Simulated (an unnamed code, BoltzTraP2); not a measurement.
**Cs2Se: deformation potentials from strained cells**

What does a small strain do to the gap and valleys of Cs2Se? The cell was relaxed beforehand at this level; its volume lies 25.5 % under that of the starting entry.

Calculated with the unnamed code; DFT LDA, scalar-relativistic, plane waves, PAW.

### 1. The structure

Symmetry: P-3m1, No. 164, trigonal system. Conventional cell: a = 5.347 Å, b = 5.347 Å, c = 5.231 Å, α = 90.00°, β = 90.00°, γ = 120.00°. Cs has 3 Se at 3.43 Å and 3 Cs at 3.82 Å nearest. Se has 6 Cs at 3.43 Å nearest. Farther neighbours and most contacts between anions are not listed.

### 2. Tight relaxation

The runs that follow take small differences, which need a base closer to rest than an ordinary relaxation gives.

input.yaml reads:

```yaml
crystal:
  lattice:
    - [5.3466344816, -2.804e-07, 0.0]
    - [-2.673316998, 4.630321426, 0.0]
    - [0.0, 0.0, 5.2306246747]
  atoms:
    - { symbol: Cs, position: [0.6666666667, 0.3333333333, 0.7154329022] }
    - { symbol: Cs, position: [0.3333333333, 0.6666666667, 0.2845670978] }
    - { symbol: Se, position: [0.0, 0.0, 0.0] }
kpoints:
  mp_grid: { grid: [6, 6, 6] }
hamiltonian:
  xc: lda
scf:
  occupations: { method: fixed }
output:
  forces: true
  stress: true
  eigenvalues: true
relax:
  adjacent_minimum: "off"
  f_tol: 0.001
  max_steps: 60
  cell: { stress_tol: 0.01 }
```

Started as:

```bash
dft run input.yaml --threads 2 --pin off --max-ram 5120MiB --backend cpu --events-out ev --progress --plain --runs-dir out
```

Numbers of over 12 decimals in the logs are rounded to 6 here.

Log:

```text
Engine: dft, aarch64-unknown-linux-gnu
Pseudopotentials: kind: paw
Pseudopotential: Cs, paw, valence charge 9, recommended cutoff 420 eV (normal), Cs.paw
Pseudopotential: Se, paw, valence charge 16, recommended cutoff 420 eV (normal), Se.paw
Functional definition: SPW92
  exchange = slater_x
  correlation = pw_c
Crystal: 3 atoms, lattice volume = 129.493 Å³
Basis set: ecut = 420 eV, 2543 PW (Γ)
[...]
F+E_penalty+E_count = -16396.07124550 eV   max|allowed force component| = 4.229e-4 eV/Å   (the final SCF, on the basis selected at the relaxed cell)
  cell:  # Å, volume = 129.4927 Å³
    - [5.346634, -2.803806451916535e-7, 0.0]
    - [-2.673317, 4.630321, 0.0]
    - [0.0, 0.0, 5.2306246747]
  atoms:
    - { symbol: Cs, position: [0.666667, 0.333333, 0.715433] }
    - { symbol: Cs, position: [0.333333, 0.666667, 0.2845670978] }
    - { symbol: Se, position: [0.0, 0.0, 0.0] }
[key lines of the parts left out:]
SCF converged after 7 iterations
Free energy (F): -16396.071245 eV
Fermi energy:    5.029924 eV
P = ⅓ Tr σ = -0.0056 GPa (-0.056 kbar)
```

Elapsed: 6.6 s, on 2 threads of Arm Neoverse V1, shared host; peak memory 0.41 GiB; 13 s of CPU time.

Little changed from the start: no atom moved by 0.005 Å and no cell edge by 0.1 %.

This step gave:

* free energy: -16396.0712 eV
* pressure: -0.005631 GPa
* energy per atom: -5465.3571 eV
* volume per atom: 43.16 Å³
* VBM k: 0.3333, 0.3333, 0
* CBM k: 0, 0, 0
* gap on the ground-state mesh: 1.634 eV
* direct gap on the ground-state mesh: 2.030 eV

### 3. Effective masses

Central differences along 13 directions give the curvature at each extremum. Two step lengths are used, which the caption names.

input.yaml, the sections that differ from step 2:

```yaml
scf:
  occupations: { method: gaussian, width: 0.01 }
  n_extra_bands: 9
output:
  eigenvalues: true
  eigenstates:
    kpoints:
      - [0.0, 0.0, 0.0]
      - [0.006807546, -0.003403773, 0.0]
      - [0.0, 0.005895508, 0.0]
      - [0.0, 0.0, 0.006659838]
      - [0.004813662, 0.001761923, 0.0]
      - [0.004813663, -0.006575585, 0.0]
      - [0.004813662, -0.002406831, 0.004709217]
      - [0.004813662, -0.002406831, -0.004709217]
      [... 204 more points cut here ...]
checkpoint:
  read: start.run
  write: ck
  compress: false
  write_wavefunctions: false
  write_every: 100000
# crystal, kpoints, hamiltonian: as in step 2
# relax: removed
```

Log:

```text
[...]
Crystal: 3 atoms, lattice volume = 129.493 Å³
Basis set: ecut = 420 eV, 2543 PW (Γ)
Bands: 26, of which v1, the nominal top of the filled ones, is band 17 counted from 1 (16 counted from 0)
Symmetry: 12 space group operations
[...]
k-points: 34 of 216
[...]
--- Band table (eV; the first three rows and the last of 34) ---
  k-point 0: bands = [... 13 lower, -2.9135, 4.4593, 4.5147, 4.5147, 6.6640, 8.2657, 9.3550, 9.3550, ... 5 higher]
  k-point 1: bands = [... 13 lower, -2.9647, 4.2999, 4.4567, 4.4567, 7.1099, 8.4471, 8.9287, 8.9287, ... 5 higher]
  k-point 2: bands = [... 13 lower, -3.0691, 4.0446, 4.3506, 4.3506, 8.1564, 8.2529, 8.2529, 9.0897, ... 5 higher]
  k-point 33: bands = [... 13 lower, -2.6606, 4.5069, 4.5117, 4.5117, 9.2812, 9.2812, 9.7083, 10.0271, ... 5 higher]
[key lines of the parts left out:]
SCF converged after 3 iterations
Free energy (F): -16396.071245 eV
Fermi energy:    5.846982 eV
```

Elapsed: 14 s, on 2 threads; peak memory 0.57 GiB; 27 s of CPU time.

Numbers from this step:

```yaml
gap: 1.634 eV
least_direct_gap_at_the_extrema: 2.030 eV
```

Principal masses from central differences at 0.008 and 0.03 1/Å; none where several bands meet, where no mass tensor could be fitted or where the gap at the point is too small for a parabola. Band extrema:

| band | point | k1 | k2 | k3 | valleys in the zone | degeneracy | E - E_VBM (eV) | direct gap there (eV) | m1 (m_e) | m2 (m_e) | m3 (m_e) | DOS mass of one valley (m_e) | conductivity mass (m_e) | non-parabolicity (1/eV) |
| --- | --- | --- | --- | --- | --- | --- | --- | --- | --- | --- | --- | --- | --- | --- |
| conduction | Γ | 0 | 0 | 0 | 1 | 1 | 1.634 | 2.149 | 0.25 | 0.25 | 0.315 | 0.27 | 0.269 | - |
| conduction | M | 0 | -0.5 | 0 | 3 | 1 | 2.006 | 2.03 | 0.332 | 0.719 | 1.41 | 0.695 | 0.587 | - |
| valence | K | 0.3333 | 0.3333 | 0 | 2 | 1 | 0 | 2.715 | 0.811 | 3.59 | 3.59 | 2.19 | 1.68 | - |
| valence | M | 0 | -0.5 | 0 | 3 | 1 | -0.0246 | 2.03 | - | - | - | - | - | - |

The refined gap is 1.634 eV, within a few meV of the value on the ground-state mesh. Spin–orbit coupling is left out, and with these heavy atoms it can move the edges and change the masses.

### 4. Strained cell: uniform, +0.5 %

Uniform scaling of the cell gives the volume potentials and the stiffness against it.

The cell differs from the one that the last finished run ended in (a 5.347 → 5.373 Å, b 5.347 → 5.373 Å, c 5.231 → 5.257 Å).

input.yaml reads:

```yaml
crystal:
  lattice:
    - [5.373367654, -2.818e-07, 0.0]
    - [-2.686683583, 4.6534730331, 0.0]
    - [0.0, 0.0, 5.2567777981]
  atoms:
    - { symbol: Cs, position: [0.6666666667, 0.3333333333, 0.7154329022] }
    - { symbol: Cs, position: [0.3333333333, 0.6666666667, 0.2845670978] }
    - { symbol: Se, position: [0.0, 0.0, 0.0] }
kpoints:
  mp_grid: { grid: [6, 6, 4] }
hamiltonian:
  xc: lda
scf:
  occupations: { method: gaussian, width: 0.01 }
  n_extra_bands: 6
output:
  forces: true
  stress: true
  eigenvalues: true
  eigenstates:
    kpoints:
      - [0.0, 0.0, 0.0]
      - [0.5, 0.5, 0.0]
      - [0.0, 0.5, 0.0]
      - [0.5, 0.0, 0.0]
      - [0.333333333, 0.333333333, 0.0]
  write_potential: true
  volumetric_format: npy
relax:
  adjacent_minimum: "off"
  f_tol: 0.002
  max_steps: 30
```

Log:

```text
[...]
k-point 23: bands = [... 13 lower, -2.8299, 4.3952, 4.3952, 4.3972, 9.0932, 9.0932, 9.5296, 9.8539, ... 2 higher]
--- Relaxed structure (4 steps of the walk, 4 accepted, 0 SCFs on fresh bases) ---
  F+E_penalty+E_count = -16396.06972602 eV   max|allowed force component| = 9.121e-5 eV/Å
  atoms:
    - { symbol: Cs, position: [0.666667, 0.333333, 0.718045] }
    - { symbol: Cs, position: [0.333333, 0.666667, 0.281955] }
    - { symbol: Se, position: [0, 0, 0] }
[key lines of the parts left out:]
SCF converged after 2 iterations
Free energy (F): -16396.069726 eV
Fermi energy:    5.698977 eV
P = ⅓ Tr σ = -0.2076 GPa (-2.076 kbar)
```

It took 8.7 s on 2 threads; peak memory 0.4 GiB.

Step by step:

| step | energy less that of the first step (eV) | largest force component (eV/Å) |
| --- | --- | --- |
| 1 | 0.0000 | 0.0270 |
| 2 | -0.0003 | 0.0139 |
| 3 | -0.0004 | 0.0001 |
| 4 | -0.0004 | 0.0001 |

Forces are held to the 12 operations that the run works with; a distortion that breaks them can't arise in this run.

The atoms that moved most (Å):

| atom | dx | dy | dz | length |
| --- | --- | --- | --- | --- |
| Cs2 | 0.000 | 0.000 | -0.014 | 0.014 |
| Cs1 | 0.000 | 0.000 | 0.014 | 0.014 |

The relaxed structure:

```xyz
3
Lattice="5.3734 0.0000 0.0000 -2.6867 4.6535 0.0000 0.0000 0.0000 5.2568" Properties=species:S:1:pos:R:3 pbc="T T T"
Cs    2.6867    1.5512    3.7746
Cs    0.0000    3.1023    1.4822
Se    0.0000    0.0000    0.0000
```

A gap read on the k-mesh alone can miss the band edges.

From the run's Fermi level; bands 1 to 17 are filled. Levels at the listed points:

| k1 | k2 | k3 | band 15 (eV) | band 16 (eV) | band 17 (eV) | band 18 (eV) | band 19 (eV) | band 20 (eV) |
| --- | --- | --- | --- | --- | --- | --- | --- | --- |
| 0 | 0 | 0 | -1.352 | -1.307 | -1.307 | 0.7893 | 2.429 | 3.527 |
| 0.5 | 0.5 | 0 | -1.575 | -1.136 | -0.8115 | 1.24 | 2.749 | 2.769 |
| 0 | 0.5 | 0 | -1.575 | -1.136 | -0.8115 | 1.24 | 2.749 | 2.769 |
| 0.5 | 0 | 0 | -1.575 | -1.136 | -0.8115 | 1.24 | 2.749 | 2.769 |
| 0.3333 | 0.3333 | 0 | -1.172 | -1.172 | -0.7893 | 1.905 | 1.905 | 2.165 |

The pressure is -0.21 GPa.

### 5. Strained cell: uniform, -0.5 %

The same strain reversed: the difference of the two runs gives the linear term.

The cell differs from the one that the last finished run ended in (a 5.373 → 5.320 Å, b 5.373 → 5.320 Å, c 5.257 → 5.204 Å).

input.yaml: that of step 4 with these lines changed.

```diff
@@ -2,5 +2,5 @@
   lattice:
-    - [5.373367654, -2.818e-07, 0.0]
-    - [-2.686683583, 4.6534730331, 0.0]
-    - [0.0, 0.0, 5.2567777981]
+    - [5.3199013092, -2.79e-07, 0.0]
+    - [-2.659950413, 4.6071698189, 0.0]
+    - [0.0, 0.0, 5.2044715513]
   atoms:
```

Log:

```text
[...]
Crystal: 3 atoms, lattice volume = 127.560 Å³
Basis set: ecut = 420 eV, 2519 PW (Γ)
Bands: 23, of which v1, the nominal top of the filled ones, is band 17 counted from 1 (16 counted from 0)
Symmetry: 12 space group operations
[...]
k-points: 24 of 144
[...]
k-point 23: bands = [... 13 lower, -2.4870, 4.6193, 4.6313, 4.6313, 9.4715, 9.4715, 9.8918, 10.2048, ... 2 higher]
--- Relaxed structure (4 steps of the walk, 4 accepted, 0 SCFs on fresh bases) ---
  F+E_penalty+E_count = -16396.06980161 eV   max|allowed force component| = 1.166e-4 eV/Å
  atoms:
    - { symbol: Cs, position: [0.666667, 0.333333, 0.712875] }
    - { symbol: Cs, position: [0.333333, 0.666667, 0.287125] }
    - { symbol: Se, position: [0, 0, 0] }
[key lines of the parts left out:]
SCF converged after 2 iterations
Free energy (F): -16396.069802 eV
Fermi energy:    5.999014 eV
P = ⅓ Tr σ = 0.2175 GPa (2.175 kbar)
```

The job ended after 8.7 s (2 threads; peak memory 0.4 GiB).

Step by step:

| step | energy less that of the first step (eV) | largest force component (eV/Å) |
| --- | --- | --- |
| 1 | 0.0000 | 0.0286 |
| 2 | -0.0003 | 0.0135 |
| 3 | -0.0004 | 0.0001 |
| 4 | -0.0004 | 0.0001 |

Forces are held to the 12 operations that the run works with; a distortion that breaks them can't arise in this run.

The atoms that moved most (Å):

| atom | dx | dy | dz | length |
| --- | --- | --- | --- | --- |
| Cs1 | 0.000 | 0.000 | -0.013 | 0.013 |
| Cs2 | 0.000 | 0.000 | 0.013 | 0.013 |

The relaxed structure:

```
Cs Se
1.0
     5.31990    0.00000    0.00000
    -2.65995    4.60717    0.00000
     0.00000    0.00000    5.20447
Cs Se
2 1
Direct
  0.66667 0.33333 0.71288
  0.33333 0.66667 0.28712
  0.00000 0.00000 0.00000
```

From the run's Fermi level; bands 1 to 17 are filled. Levels at the listed points:

| k1 | k2 | k3 | band 15 (eV) | band 16 (eV) | band 17 (eV) | band 18 (eV) | band 19 (eV) | band 20 (eV) |
| --- | --- | --- | --- | --- | --- | --- | --- | --- |
| 0 | 0 | 0 | -1.425 | -1.359 | -1.359 | 0.8455 | 2.408 | 3.489 |
| 0.5 | 0.5 | 0 | -1.634 | -1.201 | -0.8728 | 1.135 | 2.813 | 2.84 |
| 0 | 0.5 | 0 | -1.634 | -1.201 | -0.8728 | 1.135 | 2.813 | 2.84 |
| 0.5 | 0 | 0 | -1.634 | -1.201 | -0.8728 | 1.135 | 2.813 | 2.84 |
| 0.3333 | 0.3333 | 0 | -1.218 | -1.218 | -0.8456 | 1.888 | 1.888 | 2.134 |

The pressure is 0.22 GPa.

### 6. Strained cell: along x, +0.5 %

A stretch along x gives the potentials and stresses for that axis.

The cell differs from the one that the last finished run ended in (a 5.320 → 5.373 Å, b 5.320 → 5.353 Å, c 5.204 → 5.231 Å).

input.yaml: that of step 5 with these lines changed.

```diff
@@ -2,5 +2,5 @@
   lattice:
-    - [5.3199013092, -2.79e-07, 0.0]
-    - [-2.659950413, 4.6071698189, 0.0]
-    - [0.0, 0.0, 5.2044715513]
+    - [5.373367654, -2.804e-07, 0.0]
+    - [-2.686683583, 4.630321426, 0.0]
+    - [0.0, 0.0, 5.2306246747]
   atoms:
```

Log:

```text
[...]
k-point 46: bands = [... 13 lower, -2.7691, 4.2728, 4.5918, 4.7487, 7.7441, 8.7946, 8.9596, 9.5759, ... 2 higher]
--- Relaxed structure (3 steps of the walk, 3 accepted, 0 SCFs on fresh bases) ---
  F+E_penalty+E_count = -16396.07070352 eV   max|allowed force component| = 2.199e-6 eV/Å
  atoms:
    - { symbol: Cs, position: [0.666608, 0.333216, 0.716225] }
    - { symbol: Cs, position: [0.333392, 0.666784, 0.283775] }
    - { symbol: Se, position: [0, 0, 0.0] }
[key lines of the parts left out:]
SCF converged after 5 iterations
Free energy (F): -16396.070704 eV
Fermi energy:    5.799171 eV
P = ⅓ Tr σ = -0.0920 GPa (-0.920 kbar)
```

It took 13 s on 2 threads; peak memory 0.44 GiB; 26 s of CPU time.

No atom moved by 0.005 Å in the relaxation.

From the run's Fermi level; bands 1 to 17 are filled. Levels at the listed points:

| k1 | k2 | k3 | band 15 (eV) | band 16 (eV) | band 17 (eV) | band 18 (eV) | band 19 (eV) | band 20 (eV) |
| --- | --- | --- | --- | --- | --- | --- | --- | --- |
| 0 | 0 | 0 | -1.372 | -1.33 | -1.321 | 0.8055 | 2.416 | 3.515 |
| 0.5 | 0.5 | 0 | -1.598 | -1.157 | -0.8314 | 1.202 | 2.771 | 2.791 |
| 0 | 0.5 | 0 | -1.592 | -1.16 | -0.8271 | 1.207 | 2.776 | 2.779 |
| 0.5 | 0 | 0 | -1.598 | -1.157 | -0.8314 | 1.202 | 2.771 | 2.791 |
| 0.3333 | 0.3333 | 0 | -1.192 | -1.187 | -0.8055 | 1.894 | 1.895 | 2.159 |

### 7. Strained cell: along x, -0.5 %

The opposite sign, so that central differences cancel the even orders.

The cell differs from the one that the last finished run ended in (a 5.373 → 5.320 Å, b 5.353 → 5.340 Å, γ 120.1 → 119.9°).

input.yaml: that of step 6 with these lines changed.

```diff
@@ -2,4 +2,4 @@
   lattice:
-    - [5.373367654, -2.804e-07, 0.0]
-    - [-2.686683583, 4.630321426, 0.0]
+    - [5.3199013092, -2.804e-07, 0.0]
+    - [-2.659950413, 4.630321426, 0.0]
     - [0.0, 0.0, 5.2306246747]
```

Log:

```text
[...]
Crystal: 3 atoms, lattice volume = 128.845 Å³
Basis set: ecut = 420 eV, 2543 PW (Γ)
Bands: 23, of which v1, the nominal top of the filled ones, is band 17 counted from 1 (16 counted from 0)
Symmetry: 4 space group operations
[...]
k-points: 47 of 144
[...]
k-point 46: bands = [... 13 lower, -2.6528, 4.3508, 4.6721, 4.8285, 7.8230, 8.9158, 9.0767, 9.7052, ... 2 higher]
--- Relaxed structure (3 steps of the walk, 3 accepted, 0 SCFs on fresh bases) ---
  F+E_penalty+E_count = -16396.07075094 eV   max|allowed force component| = 1.376e-5 eV/Å
  atoms:
    - { symbol: Cs, position: [0.666725, 0.333450, 0.714595] }
    - { symbol: Cs, position: [0.333275, 0.666550, 0.285405] }
    - { symbol: Se, position: [0, 0, 0.0] }
[key lines of the parts left out:]
SCF converged after 5 iterations
Free energy (F): -16396.070751 eV
Fermi energy:    5.895716 eV
P = ⅓ Tr σ = 0.0833 GPa (0.833 kbar)
```

It took 13 s on 2 threads; peak memory 0.44 GiB.

No atom moved by 0.005 Å in the relaxation.

From the run's Fermi level; bands 1 to 17 are filled. Levels at the listed points:

| k1 | k2 | k3 | band 15 (eV) | band 16 (eV) | band 17 (eV) | band 18 (eV) | band 19 (eV) | band 20 (eV) |
| --- | --- | --- | --- | --- | --- | --- | --- | --- |
| 0 | 0 | 0 | -1.404 | -1.343 | -1.334 | 0.8285 | 2.421 | 3.5 |
| 0.5 | 0.5 | 0 | -1.61 | -1.178 | -0.8519 | 1.174 | 2.791 | 2.82 |
| 0 | 0.5 | 0 | -1.616 | -1.175 | -0.8564 | 1.169 | 2.786 | 2.832 |
| 0.5 | 0 | 0 | -1.61 | -1.178 | -0.8519 | 1.174 | 2.791 | 2.82 |
| 0.3333 | 0.3333 | 0 | -1.202 | -1.198 | -0.8286 | 1.901 | 1.902 | 2.141 |

### 8. Strained cell: along z, +0.5 %

A stretch along z gives the potentials and stresses for that axis.

The cell differs from the one that the last finished run ended in (a 5.320 → 5.347 Å, c 5.231 → 5.257 Å; other edges change by under 0.2 %).

input.yaml: that of step 7 with these lines changed.

```diff
@@ -2,5 +2,5 @@
   lattice:
-    - [5.3199013092, -2.804e-07, 0.0]
-    - [-2.659950413, 4.630321426, 0.0]
-    - [0.0, 0.0, 5.2306246747]
+    - [5.3466344816, -2.804e-07, 0.0]
+    - [-2.673316998, 4.630321426, 0.0]
+    - [0.0, 0.0, 5.2567777981]
   atoms:
```

Log:

```text
[...]
Crystal: 3 atoms, lattice volume = 130.140 Å³
Basis set: ecut = 420 eV, 2543 PW (Γ)
Bands: 23, of which v1, the nominal top of the filled ones, is band 17 counted from 1 (16 counted from 0)
Symmetry: 12 space group operations
[...]
k-points: 24 of 144
[...]
k-point 23: bands = [... 13 lower, -2.7117, 4.4728, 4.4728, 4.4729, 9.2133, 9.2133, 9.6282, 9.9838, ... 2 higher]
--- Relaxed structure (3 steps of the walk, 3 accepted, 0 SCFs on fresh bases) ---
  F+E_penalty+E_count = -16396.07095584 eV   max|allowed force component| = 5.657e-6 eV/Å
  atoms:
    - { symbol: Cs, position: [0.666667, 0.333333, 0.716359] }
    - { symbol: Cs, position: [0.333333, 0.666667, 0.283641] }
    - { symbol: Se, position: [0, 0, 0] }
[key lines of the parts left out:]
SCF converged after 5 iterations
Free energy (F): -16396.070956 eV
Fermi energy:    5.794020 eV
P = ⅓ Tr σ = -0.0424 GPa (-0.424 kbar)
```

Elapsed: 7.1 s, on 2 threads; peak memory 0.4 GiB; 14 s of CPU time.

From the run's Fermi level; bands 1 to 17 are filled. Levels at the listed points:

| k1 | k2 | k3 | band 15 (eV) | band 16 (eV) | band 17 (eV) | band 18 (eV) | band 19 (eV) | band 20 (eV) |
| --- | --- | --- | --- | --- | --- | --- | --- | --- |
| 0 | 0 | 0 | -1.383 | -1.319 | -1.319 | 0.8119 | 2.435 | 3.512 |
| 0.5 | 0.5 | 0 | -1.591 | -1.154 | -0.8345 | 1.209 | 2.766 | 2.807 |
| 0 | 0.5 | 0 | -1.591 | -1.154 | -0.8345 | 1.209 | 2.766 | 2.807 |
| 0.5 | 0 | 0 | -1.591 | -1.154 | -0.8345 | 1.209 | 2.766 | 2.807 |
| 0.3333 | 0.3333 | 0 | -1.182 | -1.182 | -0.812 | 1.913 | 1.913 | 2.147 |

(Continued in part 2 of 2.)

[Launcher and loader lines and one remark on files are left out of these logs.]

[Logs are printed without paths, hosts, clocks, repeated set-up lines and the standing remarks that a program may print on its own settings, such as how far it seeks lower states.]

[Hosts, paths, dates, database ids (printed as entryN), source tags and the programs' standing remarks are cut or masked in the printed files.]
